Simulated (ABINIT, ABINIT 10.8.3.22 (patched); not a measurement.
## How slowly RPA converges: LiF (P6_3mc)

Wanted: RPA correlation energy of LiF (P6_3mc), with cost.

Main program and level: ABINIT 10.8.3.22 (patched build); LDA and many-body steps on it, plane waves.

Most raw output is cut from this account.

### 1. The structure

The structure is hexagonal, space group P6_3mc (No. 186). The conventional cell has a = 3.061 Å, b = 3.061 Å, c = 4.807 Å, α = 90.00°, β = 90.00°, γ = 120.00°. Nearest to Li lie 4 F at 1.85 to 1.86 Å. F has 4 Li at 1.85 to 1.86 Å nearest. Farther neighbours and most contacts between anions are not listed.

As a file:

```cif
data_structure
_symmetry_space_group_name_H-M 'P6_3mc'
_symmetry_Int_Tables_number 186
_cell_length_a 3.0609
_cell_length_b 3.0609
_cell_length_c 4.8073
_cell_angle_alpha 90.000
_cell_angle_beta 90.000
_cell_angle_gamma 120.000
_cell_volume 39.01
loop_
_atom_site_label
_atom_site_type_symbol
_atom_site_symmetry_multiplicity
_atom_site_Wyckoff_symbol
_atom_site_fract_x
_atom_site_fract_y
_atom_site_fract_z
_atom_site_occupancy
Li1 Li 2 b 0.33333 0.66667 0.38115 1
F1 F 2 b 0.33333 0.66667 0.99384 1
```

The cell and positions are those that the Materials Project relaxed with its own functionals (PBE, PBE+U or r2SCAN), kept fixed. This is not the form that LiF usually takes at ambient conditions.

### 2. Empty states on the mesh, 3×3×2 mesh, 138 bands

This step: ABINIT 10.8.3.22 (patched build); DFT, LDA, plane waves, norm-conserving pseudopotentials.

The sums over transitions need many empty states on a uniform mesh; this step solves for them.

Input file run.abi:

```
acell 3*1.0 Angstrom
rprim 
  3.060939817494 -0.000000000024 0.000000000000
  -1.530469908727 2.650851641417 0.000000000000
  0.000000000000 0.000000000000 4.807324570000
ntypat 2
znucl 3 9
natom 4
typat 1 1 2 2
xred 
  0.333333333333 0.666666666667 0.381154260000
  0.666666666667 0.333333333333 0.881154260000
  0.333333333333 0.666666666667 0.993843740000
  0.666666666667 0.333333333333 0.493843740000
pp_dirpath "pseudos"
pseudos "Li.upf, F.upf"
ecut 36
ngkpt 3 3 2
nshiftk 1
shiftk 0 0 0
kptopt 1
chksymbreak 0
iscf -2
irdden 1
istwfk *1
nband 138
nbdbuf 12
tolwfr 1e-09
nstep 60
prtvol 0
indata_prefix "in"
outdata_prefix "out"
tmpdata_prefix "tmp"
```

On the command line:

```
abinit run.abi > log
```

The job ended after 84 s (1 MPI rank of Arm Neoverse N1, shared host; peak memory 0.1 GiB).

Numbers from this step:

| Item | Value |
| --- | --- |
| gap | 7.629 eV |
| k of the valence top | 0, 0, 0 |
| k of the conduction bottom | 0, 0, 0 |
| least direct gap | 7.629 eV |
| k points computed | 6 |
| lowest point of the top converged band, above the valence top | 114.6247 eV |

On this mesh the gap is 7.629 eV.

The density comes from a self-consistent run that is not shown.

### 3. RPA energy: 3×3×2 mesh, 29 bands, screening to 43.5 eV

The RPA dielectric matrix is built and inverted for each q.

This step: RPA screening on LDA, plane waves, norm-conserving pseudopotentials.

Edit run.abi of step 2 so:

```diff
@@ -22,10 +22,15 @@
 chksymbreak 0
-iscf -2
-irdden 1
 istwfk *1
-nband 138
-nbdbuf 12
-tolwfr 1e-09
-nstep 60
-prtvol 0
+occopt 1
+irdwfk 1
+optdriver 3
+nband 29
+ecuteps 1.6
+inclvkb 2
+awtr 1
+symchi 1
+gwcalctyp 1
+nfreqre 0
+nfreqim 8
+gwrpacorr 1
 indata_prefix "in"
```

On the command line:

```
abinit run.abi > log
```

Wall time 5.9 s (1 MPI rank); peak memory 0.11 GiB.

Numbers from this step:

```yaml
eps_infinity_with_local_fields_on_this_mesh_along_the_program_s_q_direction: 1.853
the_same_without_local_fields: 1.911
plasma_frequency: 26.59 eV
plane_waves_in_the_screening_matrix: 23
rpa_correlation_energy: -2.738 eV
```

Local fields lower ε∞ by 3 %. On a Γ-centred mesh this coarse the value itself is usually too large, while a short band sum pulls it down.

### 4. RPA energy: 3×3×2 mesh, 51 bands, screening to 70.7 eV

Edit run.abi of step 3 so:

```diff
@@ -26,4 +26,4 @@
 optdriver 3
-nband 29
-ecuteps 1.6
+nband 51
+ecuteps 2.6
 inclvkb 2
```

On the command line:

```
abinit run.abi > log
```

The job ended after 13 s (1 MPI rank; peak memory 0.12 GiB).

Numbers from this step:

* ε∞ with local fields, on this mesh, along the program's q direction: 1.876
* the same without local fields: 1.959
* plasma frequency: 26.59 eV
* plane waves in the screening matrix: 55
* RPA correlation energy: -6.345 eV

### 5. RPA energy: 3×3×2 mesh, 85 bands, screening to 108.8 eV

Edit run.abi of step 4 so:

```diff
@@ -26,4 +26,4 @@
 optdriver 3
-nband 51
-ecuteps 2.6
+nband 85
+ecuteps 4
 inclvkb 2
```

On the command line:

```
abinit run.abi > log
```

Wall time 28 s (1 MPI rank); peak memory 0.18 GiB.

Numbers from this step:

- ε∞ with local fields, on this mesh, along the program's q direction: 1.875
- the same without local fields: 1.975
- plasma frequency: 26.59 eV
- plane waves in the screening matrix: 99
- RPA correlation energy: -10.45 eV

### 6. RPA energy: 3×3×2 mesh, 126 bands, screening to 144.2 eV

Edit run.abi of step 5 so:

```diff
@@ -26,4 +26,4 @@
 optdriver 3
-nband 85
-ecuteps 4
+nband 126
+ecuteps 5.3
 inclvkb 2
```

On the command line:

```
abinit run.abi > log
```

Wall time 58 s (1 MPI rank); peak memory 0.26 GiB.

This step gave:

```
ε∞ with local fields, on this mesh, along the program's q direction : 1.875
the same without local fields                                       : 1.980
plasma frequency                                                    : 26.59 eV
plane waves in the screening matrix                                 : 147
RPA correlation energy                                              : -13.50 eV
```

### 7. RPA energy: 3×3×2 mesh, 51 bands, screening to 136.1 eV, 2 frequencies

Edit run.abi of step 6 so:

```diff
@@ -26,4 +26,4 @@
 optdriver 3
-nband 126
-ecuteps 5.3
+nband 51
+ecuteps 5
 inclvkb 2
@@ -33,3 +33,3 @@
 nfreqre 0
-nfreqim 8
+nfreqim 2
 gwrpacorr 1
```

On the command line:

```
abinit run.abi > log
```

The job ended after 16 s (1 MPI rank; peak memory 0.14 GiB).

This step gave:

* ε∞ with local fields, on this mesh, along the program's q direction: 1.867
* the same without local fields: 1.959
* plasma frequency: 26.59 eV
* plane waves in the screening matrix: 135
* RPA correlation energy: -8.352 eV

### 8. The rungs together

Times are wall times on 1 MPI rank of Arm Neoverse N1, shared host, good to a factor of about two.

| bands | cutoff (eV) | plane waves | frequencies | E_c (eV/atom) | time |
| --- | --- | --- | --- | --- | --- |
| 29 | 43.5 | 23 | 8 | -0.684 | 5.9 s |
| 51 | 70.7 | 55 | 8 | -1.586 | 13 s |
| 85 | 108.8 | 99 | 8 | -2.614 | 28 s |
| 126 | 144.2 | 147 | 8 | -3.374 | 58 s |
| 51 | 136.1 | 135 | 2 | -2.088 | 16 s |

### 9. Summary of results

```json
{
 "3×3×2 mesh, 29 bands, screening to 43.5 eV": "-0.684 eV/atom",
 "3×3×2 mesh, 51 bands, screening to 70.7 eV": "-1.586 eV/atom",
 "3×3×2 mesh, 85 bands, screening to 108.8 eV": "-2.614 eV/atom",
 "3×3×2 mesh, 126 bands, screening to 144.2 eV": "-3.374 eV/atom",
 "limit by the two highest rungs": "-4.82 eV/atom"
}
```

What this shows: Rows off the diagonal of bands and cutoff are checks and stay out of the ladder. The energy is still falling: −0.761 eV/atom over the last rung. A line in cutoff^(−3/2) puts the limit near -4.82 eV/atom, 43 % beyond the top rung; the pair below gives -3.74, so the estimate is rough. The value holds the valence electrons of these pseudopotentials alone, on one mesh; differences between structures converge far faster than the total.

[Paths, hosts, dates, memory and timing lines, banners, echoed tables and standing remarks are left out of the program output.]

[Logs are printed without paths, hosts, clocks, repeated set-up lines and the standing remarks that a program may print on its own settings, such as how far it seeks lower states.]

[Runs of the session that timed out or met a known fault of the program may be left out.]

[Hosts, paths, dates, database ids (printed as entryN), source tags and the programs' standing remarks are cut or masked in the printed files.]

[G0W0 gaps are taken among the corrected bands and points alone; a level outside them can change the order at an edge.]

[Where the unnamed code stands beside ABINIT at settings called matched, ABINIT's density can come from a denser mesh and the files from another edition; pairs whose starting gaps differed by over 0.03 eV were left out, so agreement reads better than it is.]
